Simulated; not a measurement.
# Charge state 0 of La_Hf in HfO2 (P2_1/c), part 2 of 2

Aim: the structure, spin and electronic states of La_Hf in HfO2 (P2_1/c) with charge 0. The model is a cell of 96 host atoms with 1 Hf taken out and 1 La put in.

Plane-wave PAW DFT, r2SCAN; relaxation and single points of a defect supercell.

So far: The structure; Geometry, r2SCAN.

**3. Single point**

Level of this step: plane-wave PAW DFT, r2SCAN; single point of a neutral defect supercell on the structure relaxed with r2SCAN; PAW set soft_1.

Defect states can disperse in a cell of this size, so the energy is taken again at a 2×2×2 shifted mesh, on the relaxed structure. This run also reports how far each state near the gap is spread, and the spin density at the nuclei.

The sampling is now a 2×2×2 shifted mesh.

q0_M1.point/input.yaml

```yaml
crystal:
  checkpoint: "../q0_M1.relax.run"
  host: checkpoint
basis:
  ecutwfc: 500
  xc_grid: 2
hamiltonian:
  xc: r2scan
  pseudopotentials: { kind: paw, paw: { folder: soft_1 } }
kpoints:
  mp_grid: { grid: [2, 2, 2], shift: [0.5, 0.5, 0.5] }
magnetization:
  spin_polarized: true
  initial_magnetization: 1
  spin_locking: { lock_magnetization: hard }
scf:
  occupations: { method: fermi_dirac, width: 0.01 }
  max_iter: 60
output:
  forces: true
  eigenvalues: true
  charged_corrections:
    epsilon: [[5.04, 0.0, 0.14], [0.0, 5.07, 0.0], [0.14, 0.0, 4.75]]
    static_epsilon: [[20.65, 0.0, 1.35], [0.0, 18.84, 0.0], [1.35, 0.0, 15.26]]
    defect_position: [0.638089, 0.520914, 0.604131]
  eigenstates: { localisation: true }
  populations: true
  efg: {}
  band_densities: [{ bands: [v1, v1] }, { bands: [c1, c1] }]
  write_density: true
  write_potential: true
  volumetric_format: npy
checkpoint:
  read: "../q0_M1.relax.run"
  write: "../q0_M1.point.run"
  compress: false
  write_wavefunctions: false
  write_every: 100000
```

Command:

```sh
$ dft run input.yaml --threads 10 --pin off --max-ram 37683MiB --backend cuda --events-out ev --progress --plain --runs-dir out
```

Numbers of over 12 decimals in the logs are rounded to 6 here.

Output:

```text
[...]
crystal.checkpoint: the structure is that of <dir>, a `relax` run, at its step 13: its result, under r2scan at a charge of 0 e; 96 atoms read, 0 with a starting moment; crystal.structure_sha256 for this input is
La: projections on atomic orbitals take those of the free atom [Kr 4d10] 4f0 5s2 5p6 5d1 6s2, of charge +0.00 (hamiltonian.pseudopotentials.projection_atoms); the dataset's partial waves leave at most 1.9e-5 of an orbital's norm unspanned inside its sphere
La, Hf: output.efg is read without spin–orbit coupling, which moves field gradients at and beside such atoms by some per cent and up to a factor of two; PAW files take it under magnetization.noncollinear and magnetization.spin_orbit
[...]
GPU FFT provider: cuFFT
GPU libraries: cuBLAS 13.8.2, cuFFT 12.4.0, cuSOLVER 12.3.4
Crystal: 96 atoms, lattice volume = 1107.655 Å³
Basis set: ecut = 500 eV, 28081 PW (Γ), exchange–correlation on 150×160×160 points (8 copies of the dense FFT grid, shifted against one another)
Bands: 722, of which v1, the nominal top of the filled ones, is band 601 counted from 1 (600 counted from 0)
Symmetry: 1 space group operations
[...]
k-points: 4 of 8 (time reversal used)
[...]
Stability of the state it starts from, as read at its close in the collinear treatment: not read, because the mixer in use, unlike msr1, does not test its closes by its own steps (another_mixer); its run was given moments
Starting moments: Σ|m| = 1 μB on 96 of 96 sites; this step starts from the density that it was given
[...]
GPU buffer pool allocated for 480000 grid points (all kernels)
[...]
SCF iter   6: F=-530595.861450 eV  HF=-530595.861450 eV  |F-HF|=3.61e-9  |Δ(HF+E_count)|=   2.33e-9  Δρ=1.55e-6 (↑1.50e-6 ↓1.55e-6)  dr2=6.72e-8  dr2_τ=1.11e-9  dr2_m=1.90e-10  M=1.000 μB ∫|m|=1.187 μB  ethr=8.33e-12  ⟨swp⟩=7.2  Hψ=34547  notcnv=0
SCF 1 converged in 6 iterations: F = -530595.861450 eV  dr2 = 6.72e-8
[...]
some or all of what a close reads of its open shells is tried by no SCF: some or all of their fillings by name were not asked, since the model of its bands would take too long in so large a cell. [...]
this state was not tested for a lower state beside it, because the mixer in use, unlike msr1, does not test its closes by its own steps (another_mixer; see scf.mixing.algorithm and scf.lower_state_search)
SCF converged after 6 iterations
Magnetization: 1.0000 μB (601.0000 up, 600.0000 down)
Absolute magnetization: 1.1892 μB (∫|ρ↑−ρ↓|, with the PAW one-centre terms)
[...]
Per-site moments (μB) at R_I (Å): [(0.00131313, 0.836456), (-0.0044168, 0.828607), (-4.6219772321197613e-7, 0.842481), [... 93 left out ...]
Free energy (F): -530595.861450 eV
[...]
Internal energy: -530595.861450 eV  (E = F + TS)
E sigma→0 (E₀):  -530595.861450 eV
Fermi energy:    12.877510 (↑ 14.938243, ↓ 12.875743) eV
[...]
--- Forces (eV/Å), atoms counted from 1 ---
  atom   1  Hf    -0.00088463     0.00062251     0.00129808
  atom   2  Hf     0.00719837    -0.01359636     0.00620431
  [... 19 atoms left out ...]
  atom  22  O      0.00474534     0.00175053     0.00328903
  [... 30 atoms left out ...]
  atom  53  O      0.00435496     0.00462289    -0.00441066
  [... 14 atoms left out ...]
  atom  68  O      0.00060401     0.00442317     0.00771097
  [... 4 atoms left out ...]
  atom  73  Hf     0.00345208    -0.00405663    -0.00504447
  [... 10 atoms left out ...]
  atom  84  O     -0.00252181     0.00430171     0.00192200
  [... 2 atoms left out ...]
  atom  87  Hf    -0.00253754     0.00264701     0.00089915
  atom  88  La    -0.00595363    -0.00337079    -0.00215592
  [... 1 atom left out ...]
  atom  90  O     -0.00271588     0.00205440     0.00340540
  atom  91  O     -0.00115472    -0.00689175     0.00087739
  [... 1 atom left out ...]
  atom  93  O      0.00449164    -0.00427843    -0.00242793
  [... 3 atoms left out ...]
  max |Σ_I F_I| component: 3.81e-3 eV/Å
--- PAW observables at the nuclei: V_zz in 10²¹ V/m², potentials from the cell's mean, atoms counted from 1 ---
  [... 42 lines on atoms farther from the defect left out ...]
  atom  22  O  V_zz =   +10.744777   η = 0.3768   by run symmetry: allowed
            electrostatic potential = -629.481908 V   contact ρ = 2157.605715 e/Å³   contact ρ_s (e/Å³): all electrons +0.611699, valence +1.365345
  [... 60 lines on atoms farther from the defect left out ...]
  atom  53  O  V_zz =    -1.299021   η = 0.7346   by run symmetry: allowed
[...]
atom  68  O  V_zz =    -3.025901   η = 0.2139   by run symmetry: allowed
[...]
atom  73  Hf V_zz =   +15.484720   η = 0.0638   by run symmetry: allowed
[...]
atom  84  O  V_zz =    +2.121372   η = 0.4576   by run symmetry: allowed
[...]
atom  87  Hf V_zz =    +8.328307   η = 0.6392   by run symmetry: allowed
[...]
atom  88  La V_zz =   -20.038853   η = 0.9027   by run symmetry: allowed
[...]
atom  90  O  V_zz =    -2.625565   η = 0.3925   by run symmetry: allowed
[...]
atom  91  O  V_zz =    -1.424906   η = 0.0230   by run symmetry: allowed
[...]
atom  93  O  V_zz =    +1.586025   η = 0.8608   by run symmetry: allowed
[...]
--- Band table (eV; the first three rows and the last of 8) ---
[...]
[... further k-points left out ...]
--- Löwdin populations: 96 sites ---
  site symbol       q [e]    m [muB]
     0     Hf     24.5079    -0.0029
     1     Hf     24.5261    -0.0237
  [... 19 atoms left out ...]
    21      O      6.5003     0.4339
  [... 30 atoms left out ...]
    52      O      6.6649     0.0019
  [... 14 atoms left out ...]
    67      O      6.6383     0.0015
  [... 4 atoms left out ...]
    72     Hf     24.5003    -0.0018
  [... 10 atoms left out ...]
    83      O      6.6220     0.0204
  [... 2 atoms left out ...]
    86     Hf     24.4796    -0.0002
    87     La     10.2207     0.0249
  [... 1 atom left out ...]
    89      O      6.6736     0.0183
    90      O      6.6744     0.0230
  [... 1 atom left out ...]
    92      O      6.5945     0.0017
  [... 3 atoms left out ...]
  spilling = 0.002672 (of n_electrons = 1201.000000)
--- Band densities, each state counted as filled ---
  window                                       electrons  max residual (eV)  cut levels
  bands: [v1, v1]                    1.000000 + 1.000000             3.1e-4           0
  bands: [c1, c1]                    1.000000 + 1.000000             5.2e-5           0
```

It took 28 s on 1 × NVIDIA H100 80GB HBM3 with 10 threads of AMD EPYC 7R13 (Zen 3), shared host; peak memory 5.3 GiB.

The column dr2 measures how far the density is from self-consistency, as an energy; F and HF (Harris–Foulkes) agree once it is small.

Under r2SCAN at a 2×2×2 shifted mesh the largest force component on this structure is 0.01 eV/Å.

From eigenstates.tsv, first k-point; energies on the run's zero. The participation number counts the atoms that a state is spread over, of 96; bands count from 0.

```tsv
spin	band	energy (eV)	occupation	participation	largest share on	share
down	594	12.210	1.00	45.6	O95	0.04
down	595	12.242	1.00	54.6	O93	0.04
down	596	12.304	1.00	25.3	O93	0.14
down	597	12.362	1.00	19.8	O71	0.11
down	598	12.459	1.00	20.6	O84	0.08
down	599	12.529	1.00	24.3	O71	0.09
down	600	13.218	0.00	3.6	O22	0.37
down	601	17.406	0.00	61.9	Hf28	0.04
down	602	17.489	0.00	57.7	Hf26	0.04
down	603	17.642	0.00	58.1	Hf75	0.04
down	604	17.735	0.00	55.3	Hf3	0.04
up	595	12.199	1.00	44.1	O95	0.05
up	596	12.243	1.00	53.2	O93	0.05
up	597	12.297	1.00	25.6	O93	0.13
up	598	12.353	1.00	19.3	O71	0.12
up	599	12.454	1.00	21.2	O84	0.08
up	600	12.522	1.00	25.2	O71	0.08
up	601	17.404	0.00	62.1	Hf28	0.04
up	602	17.486	0.00	57.8	Hf26	0.04
up	603	17.640	0.00	58.1	Hf75	0.04
up	604	17.734	0.00	55.4	Hf3	0.04
up	605	17.778	0.00	58.1	Hf37	0.04
```

Under r2SCAN at the first k-point of a 2×2×2 shifted mesh, the highest filled state is spin down, spread over 24 of 96 atoms, and the lowest empty one, 0.69 eV above it, is spin down, spread over 4 of 96 atoms.

Löwdin populations of the atoms near the centre, and their excess over far atoms of the same element, which can also hold differences between inequivalent host sites (the log counts sites from 0):

```tsv
atom	distance from the centre (Å)	electrons	excess
La88	0.20	10.221	-
O93	2.23	6.595	-0.105
O91	2.25	6.674	-0.026
O84	2.33	6.622	-0.078
O90	2.36	6.674	-0.026
O68	2.39	6.638	-0.062
O53	2.41	6.665	-0.035
O22	2.48	6.500	-0.200
```

The largest moments in the atoms' spheres: O22 0.40, O5 0.40, O59 0.02, La88 0.02, O91 0.02, O84 0.02 μB.

Contact couplings A = (2/3) μ0 ge μB gN μN ρs / (2S h), for each element's most abundant magnetic isotope:

```tsv
atom	isotope	distance from the centre (Å)	contact spin density (e/Å³)	A (MHz)
La88	139La	0.20	1.61	152.3
O5	17O	4.57	0.770	-69.2
O22	17O	2.48	0.612	-54.9
Hf2	177Hf	3.45	-0.677	-18.2
Hf15	177Hf	4.05	-0.632	-17.0
Hf40	177Hf	5.09	-0.282	-7.6
O91	17O	2.25	0.0428	-3.8
O59	17O	5.20	0.0389	-3.5
Hf51	177Hf	6.24	0.116	3.1
O90	17O	2.36	0.0318	-2.9
```

Spin density in the ab plane at fractional z = 0.604, through the centre, with atoms of Hf and O and La within 0.45 Å of it.

Ten even steps from '_' (-0.01 e/Å³) to '@' (0.41 e/Å³), each cell a mean:
```
__________________________________________________________
__________________________________________________________
__________________________________________________________
__________________________________________________________
__________________________________________________________
__________________________________________________________
__________________________________________________________
__________________________________________________________
__________________________________________________________
__________________________________________________________
__________________________________________________________
__________________________________________________________
________________________..::..____________________________
____________________....==@@--____________________________
____________________......==::____________________________
__________________________________________________________
__________________________________________________________
__________________________________________________________
__________________________________________________________
__________________________________________________________
__________________________________________________________
__________________________________________________________
__________________________________________________________
__________________________________________________________
```
Columns run along a (10.2 Å), rows up along b (10.4 Å). Atoms in or near the plane, at fractional coordinates: Hf at (0.14, 0.02), O at (0.42, 0.42), Hf at (0.36, 0.77), Hf at (0.14, 0.52), O at (0.46, 0.93), Hf at (0.87, 0.27), Hf at (0.64, 0.02), O at (0.97, 0.42), Hf at (0.86, 0.77), La at (0.63, 0.51), O at (0.96, 0.91).

Valence density in the ab plane at fractional z = 0.604, through the centre, with atoms of Hf and O and La within 0.45 Å of it. It is the smooth field of the valence electrons, not physical close to the nuclei.

Ten steps, logarithmic in the rise over the least value, from '0' (0 e/Å³) to '9' (47 e/Å³), each cell a mean:
```
22467520000134322466310000123
42122100000245531121100000245
31000000000134320000000001244
10000000123221100000000122222
00000000256521000000001355310
00000000257631000000001477410
11000000134311121000001244211
22100000111001121000000111001
22110000100000111100000000001
11234310000000001222100000000
01479731000000012333210000000
11589741000000013333210000001
32356420001232112333210000123
42111100002444211222100000245
32000000001343100000000001244
10000000011221000000000122222
00000000134310000000001255410
00000000256520000000001367520
11000000134311111000000244311
22100000111101222100000111101
12110000110000121100001110001
11233210000000011233211100000
01478620000000002688510000000
12699730000011113799620000000
```
Columns run along a (10.2 Å), rows up along b (10.4 Å). Atoms in or near the plane, at fractional coordinates: Hf at (0.14, 0.02), O at (0.42, 0.42), Hf at (0.36, 0.77), Hf at (0.14, 0.52), O at (0.46, 0.93), Hf at (0.87, 0.27), Hf at (0.64, 0.02), O at (0.97, 0.42), Hf at (0.86, 0.77), La at (0.63, 0.51), O at (0.96, 0.91).

Electrostatic potential energy in the ab plane at fractional z = 0.604, through the centre, with atoms of Hf and O and La within 0.45 Å of it. With pseudopotentials it is smooth inside the atoms' cores, unlike the true potential.

Ten even steps from '_' (-21 eV) to '@' (19 eV), each cell a mean:
```
**++::______==##%%@@@@@@++..::**==..____::++%%@@@@@@@@**==
..##**==--++##%%%%@@@@##..____++##++====**##%%@@@@@@**____
--%%%%%%%%%%%%%%%%######==..--%%@@%%%%%%%%%%%%%%##%%**..__
%%@@@@@@@@@@@@%%**--::==**##%%@@@@@@@@@@@@%%##++====++****
@@@@@@@@@@@@%%##--______--##@@@@@@@@@@@@@@%%++::____::++%%
@@@@@@@@@@@@%%**::______::**@@@@@@@@@@@@@@##==________==%%
@@@@@@@@@@@@%%##++::..::++##%%%%@@@@@@@@@@%%**::____::**%%
####@@@@@@%%%%%%##******%%%%%%##@@@@@@@@@@%%%%**++++**%%@@
%%%%%%##**##%%%%%%%%%%@@@@@@@@@@%%%%####%%@@@@%%%%%%@@@@@@
@@##++::..::++%%@@@@@@@@@@@@@@%%++--::--**%%@@@@@@@@@@@@@@
%%++....::__::**%%@@@@@@@@@@%%++..__..__::**%%@@@@@@@@@@@@
%%++__::==....**%%@@@@@@@@@@%%==__::**..__++%%@@@@@@@@@@@@
++**--____..==##%%@@@@##++**##++____..__..**%%@@@@@@@@**--
__**##++==++##%%@@@@%%..__..####==::..::++##%%@@@@@@##..__
::%%@@%%%%%%@@@@%%%%##--..--%%%%%%######%%%%%%%%%%%%##::__
%%@@@@@@@@@@@@%%##**++++**%%@@@@@@@@@@@@@@@@%%**==--++****
@@@@@@@@@@@@%%##++::..::++##@@@@@@@@@@@@@@%%**--____..==%%
@@@@@@@@@@@@%%**--______--##@@@@@@@@@@@@@@%%++..______--##
@@@@@@@@@@@@%%##==..__..==##%%%%@@@@@@@@@@%%**--..__::++%%
%%%%@@@@@@@@%%%%##++==++##%%%%**##@@@@@@@@%%%%##++++**%%%%
%%%%%%######%%%%%%%%%%%%@@@@@@%%%%######%%%%%%%%%%%%%%@@@@
@@##++::::--**%%@@@@@@@@@@@@@@%%**--::::==##%%@@@@@@@@@@@@
%%++......__--##%%@@@@@@@@@@@@##--__......++%%@@@@@@@@@@@@
%%==__::==__::**%%@@@@@@@@@@%%##::__----__==##@@@@@@@@@@@@
```
Columns run along a (10.2 Å; values clipped at the 3rd and 97th percentile), rows up along b (10.4 Å). Atoms in or near the plane, at fractional coordinates: Hf at (0.14, 0.02), O at (0.42, 0.42), Hf at (0.36, 0.77), Hf at (0.14, 0.52), O at (0.46, 0.93), Hf at (0.87, 0.27), Hf at (0.64, 0.02), O at (0.97, 0.42), Hf at (0.86, 0.77), La at (0.63, 0.51), O at (0.96, 0.91).

From the caveats of place-levels on the r2SCAN run of this state at a 2×2×2 shifted mesh, each cut to its opening words:

- charge 0 (1 μB): its displacements don't fall off away from the defect: farther atoms stand 0.031 Å off the host's places
- charge 0 (1 μB): flagged: stability check not made

**4. What came out**

- charge: 0
- total moment: 1.00 μB, locked in the input
- energy gained in the first finished relaxation of this state as set up: 5.08 eV, from the randomly displaced start
- largest displacement from the ideal sites: 0.50 Å
- neighbours of La88: O 2.25, O 2.31, O 2.32, O 2.38, O 2.42, O 2.45, O 2.45 Å
- move of La88 off its site: 0.20 Å
- highest filled state at the first k-point: spin down, spread over 24 of 96 atoms
- lowest empty state at the first k-point: 0.69 eV above it, spin down, spread over 4 of 96 atoms
- largest moment in an atom's sphere: 0.40 μB on O22; 1 other comes within a tenth of that
- largest contact hyperfine coupling: 152 MHz (139La, La88)

**Reading.** At charge 0 the cell relaxes by 5.08 eV from its start (a figure that depends in part on that start) in its first finished relaxation; after the last one (r2SCAN) atoms stand up to 0.50 Å from the ideal sites; at the first k-point the highest filled state is spread over 24 of 96 atoms and the lowest empty one lies 0.69 eV above it. place-levels (r2SCAN) holds charge 0 at 1 μB, and puts (+1/0) at -0.04 eV (with band filling) and (0/−1) at 0.19 eV above the valence top, with a gap of 4.60 eV. The energy fell by 5.082 eV from the randomly displaced start; against the sites as typed, O22 ends farthest off, by 0.50 Å, once the mean shift is taken out. Keep in mind: r2SCAN makes the gap too small and tends to spread out bound carriers; spin–orbit coupling, which can matter with heavy atoms, is left out.

[Logs are printed without paths, hosts, clocks, repeated set-up lines and the standing remarks that a program may print on its own settings, such as how far it seeks lower states.]

[Hosts, paths, dates, database ids (printed as entryN), source tags and the programs' standing remarks are cut or masked in the printed files.]

[A defect's name tells the site on which it was built; relaxed atoms can leave that site.]

[For some hosts the program warned that the k-mesh of the response run may be too coarse for force constants and the static dielectric constant; such warnings are not shown here.]
